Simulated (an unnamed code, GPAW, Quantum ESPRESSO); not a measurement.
# Simulated XPS, UPS and emission spectra of CsSnBr3, part 7 of 11

Wanted: projected DOS of CsSnBr3, weighted into photoemission and X-ray emission spectra, at several levels of theory.

unnamed code, Quantum ESPRESSO 7.5 and GPAW 26.7.0; DFT, PBEsol, plane-wave PAW, default files, scalar-relativistic (the session's first sound run).

So far. Step 4 (With LDA): At this level the gap is 0.43 eV on the path. Step 7 (Quantum ESPRESSO: self-consistent run): At this level the gap is 0.42 eV on the k-mesh of the self-consistent run, which can miss the band edges.

### Step 9. Projected DOS and spectra

Level of this step: DFT, PBEsol, plane waves, ultrasoft GBRV pseudopotentials, scalar-relativistic (Quantum ESPRESSO).

projwfc.x splits the states by atom and shell, which the spectra need, since each shell has its own cross section.

Contents of projwfc.in:

```
&projwfc
  prefix = 'pes'
  outdir = './tmp'
  filpdos = 'pes'
  ngauss = 0
  degauss = 0.00735
  DeltaE = 0.05
  Emin = -31.39
  Emax = 16.61
/
```

Launch:

```
$ OMP_NUM_THREADS=1 mpirun -n 4 projwfc.x -nk 4 -in projwfc.in > projwfc.out
```

The program printed:

```text
[banner, memory and clock lines left out]
Program PROJWFC v.7.5 starts

          URL

     ./tmp/pes.save/

     IMPORTANT: XC functional enforced from input :
     Exchange-correlation= PBESOL
                           (   1   4  10   8   0   0   0)
     Any further DFT definition will be discarded
     Please, verify this is what you really want

     G-vector sticks info

     Gaussian broadening (read from input): ngauss,degauss=   0    0.007350

     Calling projwave ....

  Problem Sizes
  natomwfc =           34
  nbnd     =           36
  nkstot   =           35
  npwx     =         5832
  nkb      =           90

     Atomic states used for projection
     (read from pseudopotential files):

     state #   1: atom   1 (Cs ), wfc  1 (l=0 m= 1)
     state #   2: atom   1 (Cs ), wfc  2 (l=1 m= 1)
     state #   3: atom   1 (Cs ), wfc  2 (l=1 m= 2)
     state #   4: atom   1 (Cs ), wfc  2 (l=1 m= 3)
     state #   5: atom   1 (Cs ), wfc  3 (l=2 m= 1)
     state #   6: atom   1 (Cs ), wfc  3 (l=2 m= 2)
     state #   7: atom   1 (Cs ), wfc  3 (l=2 m= 3)
     state #   8: atom   1 (Cs ), wfc  3 (l=2 m= 4)
     state #   9: atom   1 (Cs ), wfc  3 (l=2 m= 5)
     state #  10: atom   1 (Cs ), wfc  4 (l=0 m= 1)
     state #  11: atom   1 (Cs ), wfc  5 (l=1 m= 1)
     state #  12: atom   1 (Cs ), wfc  5 (l=1 m= 2)
     state #  13: atom   1 (Cs ), wfc  5 (l=1 m= 3)
     state #  14: atom   2 (Sn ), wfc  1 (l=2 m= 1)
     state #  15: atom   2 (Sn ), wfc  1 (l=2 m= 2)
     state #  16: atom   2 (Sn ), wfc  1 (l=2 m= 3)
     state #  17: atom   2 (Sn ), wfc  1 (l=2 m= 4)
     state #  18: atom   2 (Sn ), wfc  1 (l=2 m= 5)
     state #  19: atom   2 (Sn ), wfc  2 (l=0 m= 1)
     state #  20: atom   2 (Sn ), wfc  3 (l=1 m= 1)
     state #  21: atom   2 (Sn ), wfc  3 (l=1 m= 2)
     state #  22: atom   2 (Sn ), wfc  3 (l=1 m= 3)
     state #  23: atom   3 (Br ), wfc  1 (l=0 m= 1)
     state #  24: atom   3 (Br ), wfc  2 (l=1 m= 1)
     state #  25: atom   3 (Br ), wfc  2 (l=1 m= 2)
     state #  26: atom   3 (Br ), wfc  2 (l=1 m= 3)
     state #  27: atom   4 (Br ), wfc  1 (l=0 m= 1)
     state #  28: atom   4 (Br ), wfc  2 (l=1 m= 1)
     state #  29: atom   4 (Br ), wfc  2 (l=1 m= 2)
     state #  30: atom   4 (Br ), wfc  2 (l=1 m= 3)
     state #  31: atom   5 (Br ), wfc  1 (l=0 m= 1)
     state #  32: atom   5 (Br ), wfc  2 (l=1 m= 1)
     state #  33: atom   5 (Br ), wfc  2 (l=1 m= 2)
     state #  34: atom   5 (Br ), wfc  2 (l=1 m= 3)

 k =   0.0000000000  0.0000000000  0.0000000000
==== e(   1) =   -17.79895 eV ====
     psi = 0.998*[#   1]+0.002*[#  10]
    |psi|^2 = 1.000
==== e(   2) =   -17.70302 eV ====
     psi = 0.498*[#  14]+0.498*[#  17]+0.001*[#  23]+0.001*[#  27]+0.001*[#  31]

    |psi|^2 = 1.000
==== e(   3) =   -17.70302 eV ====
     psi = 0.498*[#  14]+0.498*[#  17]+0.001*[#  23]+0.001*[#  27]+0.001*[#  31]

    |psi|^2 = 1.000
==== e(   4) =   -17.67393 eV ====
     psi = 0.333*[#  15]+0.333*[#  16]+0.333*[#  18]
    |psi|^2 = 1.000
==== e(   5) =   -17.67393 eV ====
     psi = 0.333*[#  15]+0.333*[#  16]+0.333*[#  18]
    |psi|^2 = 1.000
==== e(   6) =   -17.67393 eV ====
     psi = 0.333*[#  15]+0.333*[#  16]+0.333*[#  18]
    |psi|^2 = 1.000
==== e(   7) =   -11.19842 eV ====
     psi = 0.265*[#  23]+0.265*[#  27]+0.265*[#  31]+0.153*[#  10]+0.050*[#  19]

    |psi|^2 = 0.999
==== e(   8) =   -10.66763 eV ====
     psi = 0.309*[#  23]+0.309*[#  27]+0.309*[#  31]+0.034*[#   5]+0.034*[#   8]
          +0.002*[#  14]+0.002*[#  17]
    |psi|^2 = 0.999
==== e(   9) =   -10.66763 eV ====
     psi = 0.309*[#  23]+0.309*[#  27]+0.309*[#  31]+0.034*[#   5]+0.034*[#   8]
          +0.002*[#  14]+0.002*[#  17]
    |psi|^2 = 0.999
==== e(  10) =    -4.57282 eV ====
     psi = 0.324*[#   2]+0.324*[#   3]+0.324*[#   4]+0.004*[#  11]+0.004*[#  12]
          +0.004*[#  13]+0.002*[#  24]+0.002*[#  26]+0.002*[#  29]+0.002*[#  30]
          +0.002*[#  32]+0.002*[#  33]+0.001*[#  20]+0.001*[#  21]+0.001*[#  22]

    |psi|^2 = 1.000
==== e(  11) =    -4.57282 eV ====
     psi = 0.324*[#   2]+0.324*[#   3]+0.324*[#   4]+0.004*[#  11]+0.004*[#  12]
          +0.004*[#  13]+0.002*[#  24]+0.002*[#  26]+0.002*[#  29]+0.002*[#  30]
          +0.002*[#  32]+0.002*[#  33]+0.001*[#  20]+0.001*[#  21]+0.001*[#  22]

    |psi|^2 = 1.000
==== e(  12) =    -4.57282 eV ====
     psi = 0.324*[#   2]+0.324*[#   3]+0.324*[#   4]+0.004*[#  11]+0.004*[#  12]
          +0.004*[#  13]+0.002*[#  24]+0.002*[#  26]+0.002*[#  29]+0.002*[#  30]
          +0.002*[#  32]+0.002*[#  33]+0.001*[#  20]+0.001*[#  21]+0.001*[#  22]

    |psi|^2 = 1.000
==== e(  13) =    -1.91220 eV ====
     psi = 0.900*[#  19]+0.028*[#  23]+0.028*[#  27]+0.028*[#  31]+0.013*[#  10]

    |psi|^2 = 0.995
==== e(  14) =    -0.83005 eV ====
     psi = 0.185*[#  25]+0.185*[#  28]+0.185*[#  34]+0.092*[#  20]+0.092*[#  21]
          +0.092*[#  22]+0.020*[#  24]+0.020*[#  26]+0.020*[#  29]+0.020*[#  30]
          +0.020*[#  32]+0.020*[#  33]+0.014*[#  11]+0.014*[#  12]+0.014*[#  13]
          +0.002*[#   2]+0.002*[#   3]+0.002*[#   4]
    |psi|^2 = 0.999
==== e(  15) =    -0.83005 eV ====
     psi = 0.185*[#  25]+0.185*[#  28]+0.185*[#  34]+0.092*[#  20]+0.092*[#  21]
          +0.092*[#  22]+0.020*[#  24]+0.020*[#  26]+0.020*[#  29]+0.020*[#  30]
          +0.020*[#  32]+0.020*[#  33]+0.014*[#  11]+0.014*[#  12]+0.014*[#  13]
          +0.002*[#   2]+0.002*[#   3]+0.002*[#   4]
    |psi|^2 = 0.999
==== e(  16) =    -0.83005 eV ====
     psi = 0.185*[#  25]+0.185*[#  28]+0.185*[#  34]+0.092*[#  20]+0.092*[#  21]
          +0.092*[#  22]+0.020*[#  24]+0.020*[#  26]+0.020*[#  29]+0.020*[#  30]
          +0.020*[#  32]+0.020*[#  33]+0.014*[#  11]+0.014*[#  12]+0.014*[#  13]
          +0.002*[#   2]+0.002*[#   3]+0.002*[#   4]
    |psi|^2 = 0.999
[...]
psi = 0.166*[#  24]+0.166*[#  26]+0.166*[#  29]+0.166*[#  30]+0.166*[#  32]
          +0.166*[#  33]
[...]
psi = 0.166*[#  24]+0.166*[#  26]+0.166*[#  29]+0.166*[#  30]+0.166*[#  32]
          +0.166*[#  33]
[...]
psi = 0.166*[#  24]+0.166*[#  26]+0.166*[#  29]+0.166*[#  30]+0.166*[#  32]
          +0.166*[#  33]
[...]
psi = 0.136*[#  24]+0.136*[#  26]+0.136*[#  29]+0.136*[#  30]+0.136*[#  32]
          +0.136*[#  33]+0.055*[#  25]+0.055*[#  28]+0.055*[#  34]+0.003*[#  11]
          +0.003*[#  12]+0.003*[#  13]+0.002*[#  20]+0.002*[#  21]+0.002*[#  22]
          +0.002*[#   2]+0.002*[#   3]+0.002*[#   4]
[...]
+0.136*[#  33]+0.055*[#  25]+0.055*[#  28]+0.055*[#  34]+0.003*[#  11]
          +0.003*[#  12]+0.003*[#  13]+0.002*[#  20]+0.002*[#  21]+0.002*[#  22]
[...]
psi = 0.498*[#  14]+0.498*[#  17]
[...]
+0.001*[#  13]
[...]
+0.001*[#  13]
[...]
+0.009*[#  12]+0.009*[#  13]
[...]
+0.002*[#  14]+0.002*[#  17]
[...]
+0.001*[#  32]+0.001*[#  33]
[...]
+0.001*[#  32]+0.001*[#  33]
[...]
+0.002*[#   7]+0.002*[#   9]
[...]
+0.002*[#  27]+0.002*[#  31]+0.001*[#   5]+0.001*[#   8]
[...]
k =   0.0000000000  0.0000000000 -0.5000000000
[...]
psi = 0.498*[#  14]+0.498*[#  17]
[...]
+0.022*[#   8]+0.016*[#  20]+0.016*[#  21]+0.016*[#  22]
[...]
+0.002*[#  13]+0.002*[#  23]+0.002*[#  27]+0.002*[#  31]
[...]
+0.160*[#  33]+0.010*[#  11]+0.010*[#  12]+0.010*[#  13]
[...]
+0.160*[#  33]+0.010*[#  11]+0.010*[#  12]+0.010*[#  13]
[...]
k =   0.0000000000  0.1250000000  0.1250000000
[...]
psi = 0.996*[#   1]
[...]
psi = 0.498*[#  14]+0.498*[#  17]
[...]
+0.002*[#  29]+0.002*[#  30]+0.002*[#  32]+0.002*[#  33]
[...]
+0.002*[#  19]+0.001*[#  11]+0.001*[#  12]+0.001*[#  13]
[...]
+0.163*[#  33]+0.006*[#   6]+0.006*[#   7]+0.006*[#   9]
[...]
+0.004*[#  29]+0.004*[#  30]+0.004*[#  32]+0.004*[#  33]
[...]
+0.002*[#  29]+0.002*[#  30]+0.002*[#  32]+0.002*[#  33]
[...]
k =   0.0000000000  0.1250000000  0.2500000000
[...]
psi = 0.993*[#   1]+0.001*[#  11]+0.001*[#  12]+0.001*[#  13]
[...]
psi = 0.498*[#  14]+0.498*[#  17]
[...]
k =   0.0000000000  0.1250000000  0.3750000000
[...]
psi = 0.498*[#  14]+0.498*[#  17]
[...]
k =   0.0000000000  0.1250000000 -0.5000000000
[...]
psi = 0.498*[#  14]+0.498*[#  17]
[...]
k =   0.0000000000  0.2500000000  0.2500000000
[...]
psi = 0.992*[#   1]+0.002*[#  11]+0.002*[#  12]+0.002*[#  13]
[...]
psi = 0.498*[#  14]+0.498*[#  17]
[...]
psi = 0.498*[#  14]+0.498*[#  17]
[...]
psi = 0.333*[#  15]+0.333*[#  16]+0.333*[#  18]
[...]
psi = 0.027*[#   6]+0.027*[#   7]+0.027*[#   9]
[...]
==== e
[... cut ...]
8]+0.014*[#  24]+0.014*[#  26]+0.014*[#  29]
[...]
psi = 0.468*[#   5]+0.468*[#   8]
[...]
+0.004*[#  20]+0.004*[#  21]+0.004*[#  22]
[...]
+0.004*[#  20]+0.004*[#  21]+0.004*[#  22]
[...]
k =   0.2500000000  0.2500000000  0.2500000000
[...]
psi = 0.990*[#   1]+0.003*[#  11]+0.003*[#  12]+0.003*[#  13]
[...]
psi = 0.498*[#  14]+0.498*[#  17]
[...]
psi = 0.498*[#  14]+0.498*[#  17]
[...]
psi = 0.332*[#  15]+0.332*[#  16]+0.332*[#  18]
[...]
psi = 0.332*[#  15]+0.332*[#  16]+0.332*[#  18]
[...]
psi = 0.333*[#  15]+0.333*[#  16]+0.333*[#  18]
[...]
+0.012*[#   9]+0.007*[#  20]+0.007*[#  21]+0.007*[#  22]
[...]
psi = 0.330*[#   2]+0.330*[#   3]+0.330*[#   4]+0.005*[#  10]
[...]
+0.004*[#   9]+0.001*[#   2]+0.001*[#   3]+0.001*[#   4]
[...]
+0.004*[#   9]+0.001*[#   2]+0.001*[#   3]+0.001*[#   4]
[...]
+0.006*[#  23]+0.006*[#  27]+0.006*[#  31]+0.001*[#   1]
[...]
+0.002*[#  11]+0.002*[#  12]+0.002*[#  13]
[...]
+0.002*[#  11]+0.002*[#  12]+0.002*[#  13]
[...]
+0.004*[#  30]+0.004*[#  32]+0.004*[#  33]
[...]
+0.002*[#  32]+0.002*[#  33]
[...]
+0.002*[#  34]
[...]
+0.002*[#  34]
[...]
+0.009*[#  21]+0.009*[#  22]
[...]
+0.009*[#  21]+0.009*[#  22]
[...]
+0.006*[#  33]+0.001*[#   1]
[...]
+0.003*[#  23]+0.003*[#  27]+0.003*[#  31]+0.001*[#   1]
[...]
+0.002*[#  23]+0.002*[#  27]+0.002*[#  31]+0.001*[#  10]
[...]
+0.002*[#  20]+0.002*[#  21]+0.002*[#  22]
[...]
k =   0.2500000000  0.2500000000  0.3750000000
[...]
psi = 0.498*[#  14]+0.498*[#  17]
[...]
psi = 0.498*[#  14]+0.498*[#  17]
[...]
psi = 0.332*[#  15]+0.332*[#  16]+0.332*[#  18]
[...]
psi = 0.333*[#  15]+0.333*[#  16]+0.333*[#  18]
[...]
psi = 0.333*[#  15]+0.333*[#  16]+0.333*[#  18]
[...]
+0.011*[#  10]+0.008*[#  20]+0.008*[#  21]+0.008*[#  22]
[...]
+0.001*[#  17]
[...]
+0.001*[#  33]
[...]
+0.002*[#  33]
[...]
psi = 0.329*[#   2]+0.329*[#   3]+0.329*[#   4]+0.005*[#  10]
[...]
+0.002*[#  13]
[...]
+0.002*[#  13]
[...]
+0.001*[#   1]+0.001*[#   2]+0.001*[#   3]+0.001*[#   4]
[...]
+0.003*[#   2]+0.003*[#   3]+0.003*[#   4]
    |psi|^2 = 0.997
==== e(  19) =     1.62705 eV ====
     psi = 0.145*[#  24]+0.145*[#  26]+0.145*[#  29]+0.145*[#  30]+0.145*[#  32]
[...]
+0.001*[#  12]+0.001*[#  13]
    |psi|^2 = 0.998
==== e(  20) =     1.65276 eV ====
     psi = 0.148*[#  24]+0.148*[#  26]+0.148*[#  29]+0.148*[#  30]+0.148*[#  32]
[...]
+0.007*[#   7]+0.007*[#   9]
    |psi|^2 = 0.998
==== e(  21) =     1.74424 eV ====
     psi = 0.164*[#  24]+0.164*[#  26]+0.164*[#  29]+0.164*[#  30]+0.164*[#  32]
[...]
+0.002*[#  34]
    |psi|^2 = 0.997
==== e(  22) =     2.47919 eV ====
     psi = 0.268*[#  19]+0.147*[#  25]+0.147*[#  28]+0.147*[#  34]+0.063*[#  20]
[...]
+0.007*[#  31]+0.002*[#  10]
    |psi|^2 = 0.989
==== e(  23) =     5.93493 eV ====
     psi = 0.234*[#  20]+0.234*[#  21]+0.234*[#  22]+0.033*[#  25]+0.033*[#  28]
[...]
+0.004*[#  12]+0.004*[#  13]
    |psi|^2 = 0.969
==== e(  24) =     6.82662 eV ====
     psi = 0.202*[#  20]+0.202*[#  21]+0.202*[#  22]+0.065*[#  25]+0.065*[#  28]
[...]
+0.015*[#  27]+0.015*[#  31]+0.005*[#  24]+0.005*[#  26]+0.005*[#  29]
          +0.005*[#  30]+0.005*[#  32]+0.005*[#  33]+0.001*[#   5]+0.001*[#   8]

    |psi|^2 = 0.954
==== e(  25) =     7.08303 eV ====
     psi = 0.160*[#  20]+0.160*[#  21]+0.160*[#  22]+0.083*[#  19]+0.060*[#  25]
          +0.060*[#  28]+0.060*[#  34]+0.025*[#   6]+0.025*[#   7]+0.025*[#   9]
          +0.019*[#  23]+0.019*[#  27]+0.019*[#  31]+0.014*[#  11]+0.014*[#  12]
          +0.014*[#  13]+0.012*[#  10]+0.002*[#  24]+0.002*[#  26]+0.002*[#  29]
          +0.002*[#  30]+0.002*[#  32]+0.002*[#  33]
    |psi|^2 = 0.940
==== e(  26) =     8.24906 eV ====
     psi = 0.464*[#  10]+0.051*[#   6]+0.051*[#   7]+0.051*[#   9]+0.030*[#  20]
          +0.030*[#  21]+0.030*[#  22]+0.020*[#  11]+0.020*[#  12]+0.020*[#  13]
          +0.013*[#  23]+0.013*[#  27]+0.013*[#  31]+0.013*[#  25]+0.013*[#  28]
          +0.013*[#  34]+0.010*[#   5]+0.010*[#   8]+0.005*[#  24]+0.005*[#  26]
          +0.005*[#  29]+0.005*[#
```

This step gave:

| Quantity | Value |
| --- | --- |
| gap from the DOS mesh | 0.419 eV |
| share of occupied states in no projected shell | 0.0016 of the occupied states in the window |

(Continued in part 8 of 11.)

[Logs are printed without paths, hosts, clocks, repeated set-up lines and the standing remarks that a program may print on its own settings, such as how far it seeks lower states.]

[Hosts, paths, dates, database ids (printed as entryN), source tags and the programs' standing remarks are cut or masked in the printed files.]

[Maps of the electrostatic potential energy from the unnamed code leave out the sawtooth potential of an applied field or a dipole correction, so their vacuum need not be flat; work functions include it.]

[Peak lists hold at most the 14 tallest peaks of each spectrum; further lines can be left out.]
